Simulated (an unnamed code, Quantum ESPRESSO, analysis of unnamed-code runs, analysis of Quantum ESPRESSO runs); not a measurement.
# Cr on the Ga site in GaAs: charge-transition level, QE: PBE (Quantum ESPRESSO), part 4 of 4

Subject: Cr on the Ga site in GaAs. Wanted: its charge-transition level, in one set-up (QE: PBE, GBRV 1.5 PBE, 32-site cell, PBE lattice, k: the single point 1/4 1/4 1/4 then 2x2x2 shifted, start relaxed with the unnamed code). The model is a cell of 32 host atoms with 1 Ga taken out and 1 Cr put in. The level is the Fermi energy at which two charge states have equal formation energy, after a correction for the images of the charge. Other potentials or another program check that the number doesn't hang on one set of files.

Quantum ESPRESSO 7.5; QE: PBE, GBRV 1.5 PBE, 32-site cell, PBE lattice, k: the single point 1/4 1/4 1/4 then 2x2x2 shifted, start relaxed with the unnamed code.

So far: Set-up; Relaxation, charge 0; Single point, charge 0; Relaxation, charge −1.

## Step 5: Single point, charge −1

This step: Quantum ESPRESSO plane-wave DFT, PBE, GBRV 1.5 PBE potentials; single point of a defect supercell.

Contents of pw.in:

```
&CONTROL
  calculation = 'scf'
  prefix = 'pwscf'
  outdir = './tmp'
  pseudo_dir = './pseudo'
  tprnfor = .true.
  disk_io = 'low'
/
&SYSTEM
  ibrav = 0
  nat = 32
  ntyp = 3
  ecutwfc = 45
  ecutrho = 360
  nbnd = 196
  occupations = 'smearing'
  smearing = 'fd'
  degauss = 0.00073499
  nspin = 2
  starting_magnetization(1) = 0.0263
  starting_magnetization(2) = 0.0357
  starting_magnetization(3) = 0.1
  tot_magnetization = 4
  tot_charge = -1
  nosym = .true.
/
&ELECTRONS
  conv_thr = 3d-08
  electron_maxstep = 100
  mixing_beta = 0.3
/
ATOMIC_SPECIES
Ga    69.7230 ga_pbe_v1.4.uspp.F.UPF
Cr    51.9961 cr_pbe_v1.5.uspp.F.UPF
As    74.9216 as_pbe_v1.uspp.F.UPF
CELL_PARAMETERS angstrom
  -5.7369015769    5.7369015769   -5.7369015769
   5.7369015769    5.7369015769    5.7369015769
   5.7369015769   -5.7369015769   -5.7369015769
ATOMIC_POSITIONS crystal
Ga    -0.0024464354   -0.0088677478   -0.0020622813
Ga     0.0065602617    0.2540100187    0.7547083528
[... 3 atom lines left out ...]
Ga     0.2458721394    0.2479489703    0.4918476816
Cr     0.2490365857    0.5001111219    0.2492068565
Ga     0.2526203906    0.7457459829    0.0007336078
[... 1 atom line left out ...]
Ga     0.4914141553    0.2477293649    0.2459013553
[... 1 atom line left out ...]
Ga     0.4977638700    0.7519832007    0.7439167108
[... 1 atom line left out ...]
Ga     0.7547698298    0.2542301791    0.0070082383
[... 1 atom line left out ...]
Ga     0.7437512009    0.7520959140    0.4982299270
[... 2 atom lines left out ...]
As     0.0046751444    0.4999546976    0.2597391724
[... 2 atom lines left out ...]
As     0.2389223132    0.2455175739    0.2392160004
As     0.2592742708    0.4998040725    0.0046842556
[... 4 atom lines left out ...]
As     0.4936860592    0.7545513736    0.4939397947
[... 3 atom lines left out ...]
As     0.7490633029    0.7495528565    0.2480671560
K_POINTS automatic
2 2 2 1 1 1
```

Contents of pp_potential.in:

```
&INPUTPP
  prefix = 'pwscf'
  outdir = './tmp'
  filplot = 'potential.dat'
  plot_num = 11
/
&PLOT
  nfile = 1
  filepp(1) = 'potential.dat'
  iflag = 3
  output_format = 6
  fileout = 'potential.cube'
/
```

Launch:

```
$ OMP_NUM_THREADS=1 mpirun -n 8 pw.x -nk 2 -in pw.in > pw.out
$ OMP_NUM_THREADS=1 mpirun -n 8 pp.x -in pp_potential.in > pp_potential.out
```

The program printed:

```text
[banner, memory and clock lines left out]
          URL

     one sub-group per band group will be used

     bravais-lattice index     =            0
     lattice parameter (alat)  =      18.7775  a.u.
     unit-cell volume          =    5096.6967 (a.u.)^3
     number of atoms/cell      =           32
     number of atomic types    =            3
     number of electrons       =       380.00 (up: 192.00, down: 188.00)
     number of Kohn-Sham states=          196
     kinetic-energy cutoff     =      45.0000  Ry
     charge density cutoff     =     360.0000  Ry
     scf convergence threshold =      3.0E-08
     mixing beta               =       0.3000
     number of iterations used =            8  plain     mixing
     Exchange-correlation= SLA  PW   PBE  PBE
                           (   1   4   3   4   0   0   0)

     celldm(1)=  18.777462  celldm(2)=   0.000000  celldm(3)=   0.000000
     celldm(4)=   0.000000  celldm(5)=   0.000000  celldm(6)=   0.000000

     crystal axes: (cart. coord. in units of alat)
               a(1) = (  -0.577350   0.577350  -0.577350 )
               a(2) = (   0.577350   0.577350   0.577350 )
               a(3) = (   0.577350  -0.577350  -0.577350 )

     reciprocal axes: (cart. coord. in units 2 pi/alat)
               b(1) = (  0.000000  0.866025 -0.866025 )
               b(2) = (  0.866025  0.866025 -0.000000 )
               b(3) = (  0.866025  0.000000 -0.866025 )

     PseudoPot. # 1 for Ga read from file:
     ga_pbe_v1.4.uspp.F.UPF
     Pseudo is Ultrasoft + core correction, Zval = 19.0
     Generated by new atomic code, or converted to UPF format
     Using radial grid of  871 points,  6 beta functions with:
                l(1) =   0
                l(2) =   0
                l(3) =   1
                l(4) =   1
                l(5) =   2
                l(6) =   2
     Q(r) pseudized with  8 coefficients,  rinner =    1.250   1.250   1.250
                                                       1.250   1.250

     PseudoPot. # 2 for Cr read from file:
     cr_pbe_v1.5.uspp.F.UPF
     Pseudo is Ultrasoft + core correction, Zval = 14.0
     Generated by new atomic code, or converted to UPF format
     Using radial grid of  857 points,  6 beta functions with:
                l(1) =   0
                l(2) =   0
                l(3) =   1
                l(4) =   1
[...]
Q(r) pseudized with  8 coefficients,  rinner =    0.950   0.950   0.950
                                                       0.950   0.950

     PseudoPot. # 3 for As read from file:
     as_pbe_v1.uspp.F.UPF
     Pseudo is Ultrasoft + core correction, Zval =  5.0
     Generated by new atomic code, or converted to UPF format
     Using radial grid of  875 points,  6 beta functions with:
[...]
l(2) =   0
                l(3) =   1
                l(4) =   1
                l(5) =   2
                l(6) =   2
     Q(r) pseudized with  8 coefficients,  rinner =    1.300   1.300   1.300
                                                       1.300   1.300

     atomic species   valence    mass     pseudopotential
     Ga               19.00    69.72300     Ga( 1.00)
     Cr               14.00    51.99610     Cr( 1.00)
     As                5.00    74.92160     As( 1.00)

     Starting magnetic structure
     atomic species   magnetization
     Ga              0.026
     Cr              0.036
     As              0.100

     No symmetry found

   Cartesian axes

     site n.     atom                  positions (alat units)
         1        Ga     tau(   1) = (  -0.0048980  -0.0053416  -0.0025167  )
         2        Ga     tau(   2) = (   0.5785963  -0.2852907  -0.2928659  )
         3        Ga     tau(   3) = (   0.5826516  -0.0054231   0.0039277  )
         4        Ga     tau(   4) = (   0.5762671   0.2847074   0.2844778  )
         5        Ga     tau(   5) = (   0.2888240  -0.2888200  -0.5764447  )
         6        Ga     tau(   6) = (   0.2851675   0.0011394  -0.2827693  )
         7        Cr     tau(   7) = (   0.2888376   0.2886410   0.0010783  )
         8        Ga     tau(   8) = (   0.2851297   0.5759835   0.2842826  )
         9        Ga     tau(   9) = (   0.0052940   0.0047258  -0.5798162  )
        10        Ga     tau(  10) = (   0.0012797   0.2847735  -0.2826627  )
        11        Ga     tau(  11) = (  -0.0049613   0.5822059   0.0038650  )
        12        Ga     tau(  12) = (   0.5762741   0.2920413  -0.2827269  )
        13        Ga     tau(  13) = (  -0.2885472   0.2886242  -0.5764043  )
        14        Ga     tau(  14) = (  -0.2849405   0.5785002  -0.2930329  )
        15        Ga     tau(  15) = (   0.2888235   0.2885550  -0.5764686  )
        16        Ga     tau(  16) = (   0.2924710   0.5759746  -0.2828354  )
        17        As     tau(  17) = (   0.4327057  -0.4343295  -0.4327378  )
        18        As     tau(  18) = (   0.4342005  -0.1450349  -0.1430341  )
        19        As     tau(  19) = (   0.4359103   0.1413877   0.1359893  )
        20        As     tau(  20) = (   0.4294817   0.4291940   0.4287913  )
        21        As     tau(  21) = (   0.1449726  -0.1434828  -0.4325851  )
        22        As     tau(  22) = (   0.1419192   0.1415801  -0.1343036  )
[...]
absolute magnetization    =     4.47 Bohr mag/cell

     iteration # 19     ecut=    45.00 Ry     beta= 0.30
     Davidson diagonalization with overlap
     ethr =  1.45E-10,  avg # of iterations =  5.6

     negative rho (up, down):  0.000E+00 4.826E-03

     total energy              =   -7050.15414003 Ry
     estimated scf accuracy    <       0.00000016 Ry

     total magnetization       =     4.00 Bohr mag/cell
     absolute magnetization    =     4.47 Bohr mag/cell

     iteration # 20     ecut=    45.00 Ry     beta= 0.30
     Davidson diagonalization with overlap
     ethr =  4.25E-11,  avg # of iterations =  3.4

     negative rho (up, down):  0.000E+00 4.825E-03

     total energy              =   -7050.15414007 Ry
     estimated scf accuracy    <       0.00000004 Ry

     total magnetization       =     4.00 Bohr mag/cell
     absolute magnetization    =     4.47 Bohr mag/cell

     iteration # 21     ecut=    45.00 Ry     beta= 0.30
     Davidson diagonalization with overlap
     ethr =  1.11E-11,  avg # of iterations =  4.6

     negative rho (up, down):  0.000E+00 4.825E-03

     Magnetic moment per site  (integrated on atomic sphere of radius R)
     atom   1 (R=0.101)  charge= 17.0225  magn=  0.0100
     atom   2 (R=0.101)  charge= 17.0119  magn=  0.0088
     atom   3 (R=0.101)  charge= 17.0225  magn=  0.0101
     atom   4 (R=0.101)  charge= 17.0116  magn=  0.0088
     atom   5 (R=0.101)  charge= 17.0189  magn=  0.0037
     atom   6 (R=0.101)  charge= 17.0116  magn=  0.0090
     atom   7 (R=0.102)  charge= 12.0638  magn=  3.1337
     atom   8 (R=0.101)  charge= 17.0116  magn=  0.0088
     atom   9 (R=0.101)  charge= 17.0224  magn=  0.0100
     atom  10 (R=0.101)  charge= 17.0115  magn=  0.0090
[...]
atom  28 (R=0.101)  charge=  2.7208  magn= -0.0375
     atom  29 (R=0.101)  charge=  2.6962  magn=  0.0033
     atom  30 (R=0.101)  charge=  2.7009  magn=  0.0077
     atom  31 (R=0.101)  charge=  2.7010  magn=  0.0080
     atom  32 (R=0.101)  charge=  2.6961  magn=  0.0032

     End of self-consistent calculation

 ------ SPIN UP ------------

          k = 0.4330 0.4330-0.4330 ( 25972 PWs)   bands (ev):

   -87.5564 -87.5564 -87.5562 -87.5561 -87.5543 -87.5542 -87.5464 -87.5463
   -87.5414 -87.5413 -87.5412 -87.5412 -87.5410 -87.5408 -87.5407 -87.5407
   -87.5390 -87.5388 -87.5386 -87.5386 -87.5385 -87.5382 -87.5382 -87.5381
   -87.5358 -87.5324 -87.5323 -87.5321 -87.5320 -87.5320 -87.5318 -87.5316
   -87.5316 -87.5261 -87.5259 -87.5246 -87.5244 -87.5218 -87.5216 -87.5205
   -87.5203 -87.5194 -87.5192 -87.5179 -87.5178 -65.3494 -36.7537 -36.7506
   -36.6697  -8.0273  -8.0270  -8.0269  -8.0254  -8.0251  -8.0250  -8.0244
    -8.0241  -8.0225  -8.0015  -8.0009  -8.0008  -7.9835  -7.9742  -7.9715
    -7.9715  -7.9397  -7.9394  -7.9386  -7.9386  -7.9365  -7.9325  -7.9310
    -7.9310  -7.9278  -7.9232  -7.9231  -7.9229  -7.9223  -7.9215  -7.9193
[...]
7.5308   8.0687   8.0689   8.0927

          k = 0.0000 0.4330 0.0000 ( 26027 PWs)   bands (ev):

[...]
7.3924   8.3304   8.7088   8.7540

          k = 0.0000 0.0000-0.4330 ( 26027 PWs)   bands (ev):

[...]
7.1872   8.3571   8.7230   8.7233

          k =-0.4330 0.0000 0.0000 ( 26027 PWs)   bands (ev):

[...]
7.3923   8.3304   8.7080   8.7559

 ------ SPIN DOWN ----------

          k = 0.4330 0.4330-0.4330 ( 25972 PWs)   bands (ev):

[...]
8.3293   8.4131   8.6884   8.7253

          k = 0.0000 0.4330 0.0000 ( 26027 PWs)   bands (ev):

[...]
8.5969   8.7351   8.8039   8.9715

          k = 0.0000 0.0000-0.4330 ( 26027 PWs)   bands (ev):

[...]
8.6427   8.6939   8.8494   8.9960

          k =-0.4330 0.0000 0.0000 ( 26027 PWs)   bands (ev):

[...]
2.1005   2.1262   3.1014   3.1257   3.1934   3.2151   3.4093   3.7421
     3.8941   3.9035   3.9226   4.4167   4.4293   4.4299   4.4374   4.4565
     4.4752   4.5047   4.5116   4.5327   4.5501   4.5959   4.7642   4.7888
     4.8115   5.1926   5.4611   5.5164   5.5337   5.5487   5.5891   5.6425
     5.6846   5.7052   6.0728   6.1147   8.1160   8.4011   8.5231   8.5630
     8.5969   8.7353   8.8038   8.9716

     the spin up/dw Fermi energies are     7.3023    7.5842 ev

!    total energy              =   -7050.15414009 Ry
     estimated scf accuracy    <          7.2E-09 Ry
     smearing contrib. (-TS)   =      -0.00025447 Ry
     internal energy E=F+TS    =   -7050.15388562 Ry

     The total energy is F=E-TS. E is the sum of the following terms:
     one-electron contribution =   -6309.04872343 Ry
     hartree contribution      =    3273.02782545 Ry
     xc contribution           =   -1256.51112573 Ry
     ewald contribution        =   -2757.62186192 Ry

     total magnetization       =     4.00 Bohr mag/cell
     absolute magnetization    =     4.47 Bohr mag/cell

     convergence has been achieved in  21 iterations

     negative rho (up, down):  0.000E+00 4.825E-03

     Forces acting on atoms (cartesian axes, Ry/au):

     atom    1 type  1   force =    -0.00106905   -0.00081038    0.00212707
     atom    2 type  1   force =    -0.00052880    0.00055600    0.00008962
     atom    3 type  1   force =     0.00086951   -0.00087243   -0.00172349
     atom    4 type  1   force =     0.00062952   -0.00049104    0.00009497
     atom    5 type  1   force =    -0.00003997   -0.00013050   -0.00006132
     atom    6 type  1   force =    -0.00049381   -0.00066768   -0.00008236
     atom    7 type  2   force =     0.00002347   -0.00001003   -0.00002394
     atom    8 type  1   force =    -0.00048577    0.00063714    0.00027567
     atom    9 type  1   force =     0.00086751    0.00103571    0.00212292
     atom   10 type  1   force =    -0.00055337   -0.00060755   -0.00025219
[...]
atom   28 type  3   force =    -0.00194569   -0.00214260   -0.00500645
     atom   29 type  3   force =    -0.00085201   -0.00042547    0.00044578
     atom   30 type  3   force =    -0.00071680   -0.00084145    0.00052517
     atom   31 type  3   force =    -0.00091087    0.00107437   -0.00045546
     atom   32 type  3   force =    -0.00109097    0.00028784   -0.00060936

     Total force =     0.013462     Total SCF correction =     0.000294
```

Hardware: 8 MPI ranks of Arm Neoverse N1, shared host.

Read from the output:

```yaml
total_moment: 4.000 μB
integral_of_the_absolute_spin_density: 4.466 μB
```

## Step 6: Charge-transition levels

Analysis of the runs above: levels from Quantum ESPRESSO plane-wave DFT, PBE, GBRV 1.5 PBE potentials energies with an image-charge correction aligned at atomic sites (own code after Kumagai and Oba).

It gives:

```
gap : 0.1998 eV
```

## Step 7: Summary of results

| Item | Value |
| --- | --- |
| static dielectric constant used | 18.8 |
| band gap of the host | 0.20 eV |
| (0/-1) level above the valence-band top | 0.53 eV |

(0/-1) level above the valence-band top: computed 0.53 eV, measured 0.74 eV; 0.21 eV below the measurement. The computed level lies at or beyond a band edge, so this set-up gives no level clear of the bands. The level is counted in a gap of 0.20 eV, and the correction is screened by a dielectric constant of 18.8 from a linear-response run on the host. Levels hang on the band edges, which semilocal functionals place too close together. The total moment is locked at the high-spin value, which doesn't force the spin onto the d shell; spin-orbit coupling, which lowers the gap of these hosts' heavier members, is left out. Limits: the total moment of each charge state is locked at an assumed value.

[Logs are printed without paths, hosts, clocks, repeated set-up lines and the standing remarks that a program may print on its own settings, such as how far it seeks lower states.]

[Hosts, paths, dates, database ids (printed as entryN), source tags and the programs' standing remarks are cut or masked in the printed files.]

[For some hosts the program warned that the k-mesh of the response run may be too coarse for force constants and the static dielectric constant; such warnings are not shown here.]
